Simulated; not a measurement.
# The substitutional impurity Pt_Al in Al2O3 (R-3c) at charge −1, part 2 of 2

One charge state (−1) of a substitutional impurity in Al2O3 (R-3c), run in a cell of 80 host atoms with 1 Al taken out and 1 Pt put in.

Plane-wave PAW DFT, PBEsol; relaxation and single points of a defect supercell at fixed charge in a uniform background.

So far: Set-up; Relaxation, PBEsol.

## Step 3: Levels and charges at this geometry

Level of this step: plane-wave PAW DFT, PBEsol; single point of a charged defect supercell on the structure relaxed with PBEsol; PAW set soft_1.

Defect states can disperse in a cell of this size, so the energy is taken again at a 2×2×2 shifted mesh, on the relaxed structure. This run also reports how far each state near the gap is spread.

The sampling is now a 2×2×2 shifted mesh.

Input file qm1.point/input.yaml:

```yaml
crystal:
  checkpoint: "../qm1.relax.run"
  host: checkpoint
total_charge: -1
basis:
  ecutwfc: 420
  xc_grid: 2
hamiltonian:
  xc: pbesol
  pseudopotentials: { kind: paw, paw: { folder: soft_1 }, xc_functional: pbe }
kpoints:
  mp_grid: { grid: [2, 2, 2], shift: [0.5, 0.5, 0.5] }
scf:
  occupations: { method: fermi_dirac, width: 0.01 }
  max_iter: 80
output:
  forces: true
  eigenvalues: true
  charged_corrections:
    epsilon: [3.29, 3.29, 3.26]
    static_epsilon: [9.66, 9.66, 11.75]
    defect_position: [0.426023, 0.426023, 0.426023]
  eigenstates: { localisation: true }
  populations: true
  band_densities: [{ bands: [v1, v1] }, { bands: [c1, c1] }]
  write_density: true
  write_potential: true
  volumetric_format: npy
checkpoint:
  read: "../qm1.relax.run"
  write: "../qm1.point.run"
  compress: false
  write_wavefunctions: false
  write_every: 100000
```

The run is started by

```bash
dft run input.yaml --threads 4 --pin off --max-ram 7536MiB --backend cpu --events-out ev --progress --plain --runs-dir out
```

Numbers of over 12 decimals in the logs are rounded to 6 here.

Log:

```text
[...]
crystal.checkpoint: the structure is that of <dir>, a `relax` run, at its step 13: its result, under pbesol at a charge of -1 e; 80 atoms read, 0 with a starting moment; crystal.structure_sha256 for this input is
[...]
Crystal: 80 atoms, lattice volume = 684.717 Å³
Basis set: ecut = 420 eV, 13355 PW (Γ), exchange–correlation on 144×144×144 points (8 copies of the dense FFT grid, shifted against one another)
Bands: 280, of which v1, the nominal top of the filled ones, is band 200 counted from 1 (199 counted from 0)
Symmetry: 1 space group operations
[...]
k-points: 4 of 8 (time reversal used)
[...]
iter 1 solved again at ethr=1.98e-7 eV; its pass at ethr=3.10e-3 eV (dr2=7.93e-4 eV) is discarded
[...]
SCF iter   6: F=-55671.293316 eV  HF=-55671.293316 eV  |F-HF|=6.69e-9  |Δ(HF+E_count)|=   4.01e-8  Δρ=2.41e-6  dr2=3.46e-8  ethr=2.50e-11  ⟨swp⟩=13.5  Hψ=6971  notcnv=0
SCF 1 converged in 6 iterations: F = -55671.293316 eV  dr2 = 3.46e-8
[...]
SCF converged after 6 iterations
Free energy (F): -55671.293316 eV
[...]
Internal energy: -55671.293316 eV  (E = F + TS)
E sigma→0 (E₀):  -55671.293316 eV
Fermi energy:    12.072931 eV
[...]
--- Forces (eV/Å), atoms counted from 1 ---
  atom   1  Al     0.00522617     0.00295384     0.00548524
  atom   2  Pt     0.00128176    -0.02544662    -0.00456995
  [... 15 atoms left out ...]
  atom  18  O      0.01029186    -0.00185469    -0.00890711
  [... 1 atom left out ...]
  atom  20  O     -0.01574308    -0.00708512     0.00867371
  [... 4 atoms left out ...]
  atom  25  O      0.00655615    -0.00033788     0.02770494
  atom  26  O      0.00915142     0.02318672     0.00812699
  [... 6 atoms left out ...]
  atom  33  Al     0.01238085     0.00085917     0.00900054
  [... 13 atoms left out ...]
  atom  47  O      0.00077730     0.00664171    -0.01384915
  [... 1 atom left out ...]
  atom  49  O      0.00909075    -0.00966689    -0.01445081
  [... 3 atoms left out ...]
  atom  53  Al    -0.01025974     0.00206524    -0.00407510
  [... 27 atoms left out ...]
  max |Σ_I F_I| component: 3.37e-5 eV/Å
[...]
F Makov-Payne    = n/a  (the rows are of the electrons' constant alone; dft place-levels tells what screens the charge)
[...]
--- Band table (eV) ---
[...]
[... further k-points left out ...]
--- Löwdin populations: 80 sites ---
  site symbol       q [e]
     0     Al      1.7955
     1     Pt     17.0781
  [... 15 atoms left out ...]
    17      O      6.7266
  [... 1 atom left out ...]
    19      O      6.7270
  [... 4 atoms left out ...]
    24      O      6.8256
    25      O      6.7307
  [... 6 atoms left out ...]
    32     Al      1.7890
  [... 13 atoms left out ...]
    46      O      6.7287
  [... 1 atom left out ...]
    48      O      6.8546
  [... 3 atoms left out ...]
    52     Al      1.7795
  [... 27 atoms left out ...]
  spilling = 0.007835 (of n_electrons = 400.000000)
--- Band densities, each state counted as filled ---
  window                                       electrons  max residual (eV)  cut levels
  bands: [v1, v1]                               2.000000             2.3e-9           0
  bands: [c1, c1]                               2.000000             2.6e-4           0
```

Elapsed: 64 s, on 4 threads of Arm Neoverse V1, shared host; peak memory 3.7 GiB.

The column dr2 measures how far the density is from self-consistency, as an energy; F and HF (Harris–Foulkes) agree once it is small.

Under PBEsol at a 2×2×2 shifted mesh the largest force component on this structure is 0.03 eV/Å.

From eigenstates.tsv, first k-point; energies on the run's zero. The participation number counts the atoms that a state is spread over, of 80; bands count from 0.

| spin | band | energy (eV) | occupation | participation | largest share on | share |
| --- | --- | --- | --- | --- | --- | --- |
| both | 194 | 7.834 | 2.00 | 23.0 | O25 | 0.12 |
| both | 195 | 8.286 | 2.00 | 8.2 | O25 | 0.22 |
| both | 196 | 9.334 | 2.00 | 2.3 | Pt2 | 0.64 |
| both | 197 | 9.502 | 2.00 | 2.1 | Pt2 | 0.68 |
| both | 198 | 9.586 | 2.00 | 2.2 | Pt2 | 0.66 |
| both | 199 | 11.623 | 2.00 | 2.8 | Pt2 | 0.56 |
| both | 200 | 12.538 | 0.00 | 3.0 | Pt2 | 0.54 |
| both | 201 | 14.154 | 0.00 | 75.9 | Pt2 | 0.03 |
| both | 202 | 15.600 | 0.00 | 70.6 | Pt2 | 0.04 |
| both | 203 | 16.502 | 0.00 | 24.2 | Pt2 | 0.15 |
| both | 204 | 16.701 | 0.00 | 61.2 | Pt2 | 0.03 |

Under PBEsol at the first k-point of a 2×2×2 shifted mesh, the highest filled state is spread over 3 of 80 atoms, and the lowest empty one, 0.92 eV above it, is spread over 3 of 80 atoms.

Valence electrons by atom (Löwdin), nearest atoms first, with the excess over far atoms of the same element, which can also hold differences between inequivalent host sites (the log counts sites from 0):

| atom | distance from the centre (Å) | electrons | excess |
| --- | --- | --- | --- |
| Pt2 | 0.06 | 17.078 | - |
| O20 | 2.02 | 6.727 | -0.052 |
| O18 | 2.03 | 6.727 | -0.052 |
| O26 | 2.03 | 6.731 | -0.048 |
| O47 | 2.04 | 6.729 | -0.050 |
| O49 | 2.27 | 6.855 | 0.076 |
| O25 | 2.47 | 6.826 | 0.047 |
| Al1 | 2.64 | 1.796 | 0.043 |

Smooth density of the highest filled band in the ac plane at fractional y = 0.426, through the centre, with atoms of Pt and O and Al within 0.45 Å of it.

Values in Å⁻³, 13 rows by 16 columns, each cell a mean:
```
0.00 0.00 0.00 0.00 0.00 0.00 0.00 0.00 0.00 0.00 0.00 0.00 0.00 0.00 0.00 0.00
0.00 0.00 0.00 0.00 0.00 0.00 0.00 0.00 0.00 0.00 0.00 0.00 0.00 0.00 0.00 0.00
0.00 0.00 0.00 0.00 0.00 0.00 0.00 0.00 0.00 0.00 0.00 0.00 0.00 0.00 0.00 0.00
0.00 0.00 0.00 0.00 0.00 0.00 0.00 0.00 0.00 0.00 0.00 0.00 0.00 0.00 0.00 0.00
0.00 0.00 0.00 0.00 0.00 0.01 0.00 0.00 0.00 0.00 0.00 0.00 0.00 0.00 0.00 0.00
0.00 0.00 0.00 0.00 0.00 0.02 0.01 0.00 0.00 0.00 0.00 0.00 0.00 0.00 0.00 0.00
0.00 0.00 0.00 0.00 0.02 0.08 0.22 0.14 0.04 0.00 0.00 0.00 0.00 0.00 0.00 0.00
0.00 0.00 0.00 0.01 0.01 0.14 0.27 0.50 0.24 0.02 0.00 0.00 0.00 0.00 0.00 0.00
0.00 0.00 0.00 0.00 0.00 0.01 0.01 0.14 0.03 0.01 0.00 0.00 0.00 0.00 0.00 0.00
0.00 0.00 0.00 0.00 0.00 0.00 0.00 0.00 0.01 0.00 0.00 0.00 0.00 0.00 0.00 0.00
0.00 0.00 0.00 0.00 0.00 0.00 0.00 0.00 0.01 0.00 0.00 0.00 0.00 0.00 0.00 0.00
0.00 0.00 0.00 0.00 0.00 0.00 0.00 0.00 0.00 0.00 0.00 0.00 0.00 0.00 0.00 0.00
0.00 0.00 0.00 0.00 0.00 0.00 0.00 0.00 0.00 0.00 0.00 0.00 0.00 0.00 0.00 0.00
```
Columns run along a (10.3 Å), rows up along c (10.3 Å). Atoms in or near the plane, at fractional coordinates: Pt at (0.42, 0.43), O at (0.03, 0.22), O at (0.28, 0.12), Al at (0.43, 0.92), O at (0.03, 0.72), O at (0.27, 0.64), Al at (0.93, 0.43), O at (0.53, 0.21), O at (0.78, 0.13), Al at (0.93, 0.92), O at (0.53, 0.72), O at (0.78, 0.62).

Smooth density of the lowest empty band in the ac plane at fractional y = 0.426, through the centre, with atoms of Pt and O and Al within 0.45 Å of it.

Values in units of 1e-1 Å⁻³, 13 rows by 16 columns, each cell a mean:
```
0.0 0.0 0.0 0.0 0.0 0.0 0.0 0.0 0.0 0.0 0.0 0.0 0.0 0.0 0.0 0.0
0.0 0.0 0.0 0.0 0.0 0.0 0.0 0.0 0.0 0.0 0.0 0.0 0.0 0.0 0.0 0.0
0.0 0.0 0.1 0.2 0.1 0.0 0.0 0.0 0.0 0.0 0.0 0.0 0.0 0.0 0.0 0.0
0.0 0.0 0.0 0.2 0.2 0.0 0.0 0.0 0.0 0.0 0.0 0.0 0.0 0.0 0.0 0.0
0.0 0.0 0.0 0.0 0.5 0.6 0.0 0.0 0.0 0.0 0.0 0.0 0.0 0.0 0.0 0.0
0.0 0.0 0.0 0.0 0.1 0.4 0.5 0.0 0.0 0.0 0.0 0.0 0.0 0.0 0.0 0.0
0.0 0.0 0.0 0.0 0.1 1.0 6.2 1.2 0.0 0.0 0.0 0.0 0.0 0.0 0.0 0.0
0.0 0.0 0.0 0.0 0.0 0.3 2.5 3.2 0.1 0.0 0.0 0.0 0.0 0.0 0.0 0.0
0.0 0.0 0.0 0.0 0.0 0.0 0.8 5.6 1.3 0.0 0.0 0.0 0.0 0.0 0.0 0.0
0.0 0.0 0.0 0.0 0.0 0.0 0.0 0.4 0.6 0.1 0.0 0.0 0.0 0.0 0.0 0.0
0.0 0.0 0.0 0.0 0.0 0.0 0.0 0.1 0.7 0.1 0.0 0.0 0.0 0.0 0.0 0.0
0.0 0.0 0.0 0.0 0.0 0.0 0.0 0.0 0.2 0.1 0.0 0.0 0.0 0.0 0.0 0.0
0.0 0.0 0.0 0.0 0.0 0.0 0.0 0.0 0.0 0.1 0.0 0.0 0.0 0.0 0.0 0.0
```
Columns run along a (10.3 Å), rows up along c (10.3 Å). Atoms in or near the plane, at fractional coordinates: Pt at (0.42, 0.43), O at (0.03, 0.22), O at (0.28, 0.12), Al at (0.43, 0.92), O at (0.03, 0.72), O at (0.27, 0.64), Al at (0.93, 0.43), O at (0.53, 0.21), O at (0.78, 0.13), Al at (0.93, 0.92), O at (0.53, 0.72), O at (0.78, 0.62).

Valence density in the ac plane at fractional y = 0.426, through the centre, with atoms of Pt and O and Al within 0.45 Å of it. It is the smooth field of the valence electrons, not physical close to the nuclei.

Ten steps, logarithmic in the rise over the least value, from '_' (0 e/Å³) to '@' (11 e/Å³), each cell a mean:
```
....____..::----::....____........____..::--::::..______..
..........::--==--::..______............--====--::..______
............--====--::..______..........::--==--::::..____
..............::----::::::::..............::----::::::::..
--....____....::::::::::------::..______....::::::::::----
++--..__..::----::::..::--++++==::..__..::::::::..::--==++
##**==....--==++++--::::--++####++::....--==++==::..::==**
####++--..::++####**--..::==**##**==::..--++##**==::..--++
==++==--....--++####++::....--++++==::..::==####**==::..::
..::::::......--==++==--..__..::::::::....::==****++::..__
____............--======::..______..........::--====::..__
______..........--++####**==::________..........::::::....
........::::::::::++%%@@@@%%++::______..----::::..______..
........::------::==##@@@@@@##==::____..--====--::..______
........::--==--::::==##@@@@%%**--..__..::--====--::..____
..........::----::::::==**####++--..____..::----::::::::..
::..______....::::....::--====--::..____....::::::::::----
++--..____..::::::....::==++++==::..__..::::::::..::--==++
##**==....::======--..::--**####++::....--==++==::..::==**
####++--..::==**##++--..::==####**==::..--++##**==::..--++
==++==--....--**####++::..::==++**==::..::++##%%**==::..::
..::::::....::==****++--..__..::----::....::++****++::..__
______..........--====--::______............::--====::..__
________..........::::::....__________..........::::::....
```
Columns run along a (10.3 Å), rows up along c (10.3 Å). Atoms in or near the plane, at fractional coordinates: Pt at (0.42, 0.43), O at (0.03, 0.22), O at (0.28, 0.12), Al at (0.43, 0.92), O at (0.03, 0.72), O at (0.27, 0.64), Al at (0.93, 0.43), O at (0.53, 0.21), O at (0.78, 0.13), Al at (0.93, 0.92), O at (0.53, 0.72), O at (0.78, 0.62).

From the caveats of place-levels on the PBEsol run of this state at a 2×2×2 shifted mesh, each cut to its opening words:

- charge −1: it parts from the run at its places by a charge that spreads by about 1.6 Å along one vector (1.4 Å or more is wide), by its potential at epsilon [3.29, 3.29, [...]
- charge −1: its alignment with the host at atomic sites is doubtful: the mean over the far sites moves by -0.0591 eV from their farther parts to their nearer, more than [...]
- charge −1: its displacements don't fall off away from the defect: farther atoms stand 0.02 Å off the host's places

## Step 4: Outcome

| Quantity | Value |
| --- | --- |
| charge | −1 |
| total moment | none, the run has no spin polarisation |
| energy over the lowest state of this charge, uncorrected | 0.12 eV |
| energy gained in the first finished relaxation of this state as set up | 6.02 eV, from the randomly displaced start |
| largest displacement from the ideal sites | 0.52 Å |
| neighbours of Pt2 | O 1.99, O 1.99, O 2.07, O 2.07, O 2.30, O 2.45 Å |
| correction by place-levels, image charge and alignment (PBEsol) | -0.11 eV |
| move of Pt2 off its site | 0.06 Å |
| highest filled state at the first k-point | spread over 3 of 80 atoms |
| lowest empty state at the first k-point | 0.92 eV above it, spread over 3 of 80 atoms |

What this shows: At charge −1 the cell relaxes by 6.02 eV from its start (a figure that depends in part on that start) in its first finished relaxation; after the last one (PBEsol) atoms stand up to 0.52 Å from the ideal sites; at the first k-point the highest filled state is spread over 3 of 80 atoms and the lowest empty one lies 0.92 eV above it. place-levels (PBEsol) holds charge −1 at 2 μB (lowest) and 0 μB (0.12 eV over the lowest), and puts (0/−1) at 3.99 eV above the valence top, with a gap of 6.04 eV. Another run of this charge, with another spin or start, lies 0.12 eV lower under PBEsol at a 2×2×2 shifted mesh, a margin that sampling or further relaxation can turn. The energy fell by 6.019 eV from the randomly displaced start; against the sites as typed, O25 ends farthest off, by 0.52 Å, once the mean shift is taken out. Limits: PBEsol makes the gap too small and tends to spread out bound carriers; spin–orbit coupling, which can matter with heavy atoms, is left out.

[Logs are printed without paths, hosts, clocks, repeated set-up lines and the standing remarks that a program may print on its own settings, such as how far it seeks lower states.]

[Hosts, paths, dates, database ids (printed as entryN), source tags and the programs' standing remarks are cut or masked in the printed files.]

[A defect's name tells the site on which it was built; relaxed atoms can leave that site.]

[For some hosts the program warned that the k-mesh of the response run may be too coarse for force constants and the static dielectric constant; such warnings are not shown here.]
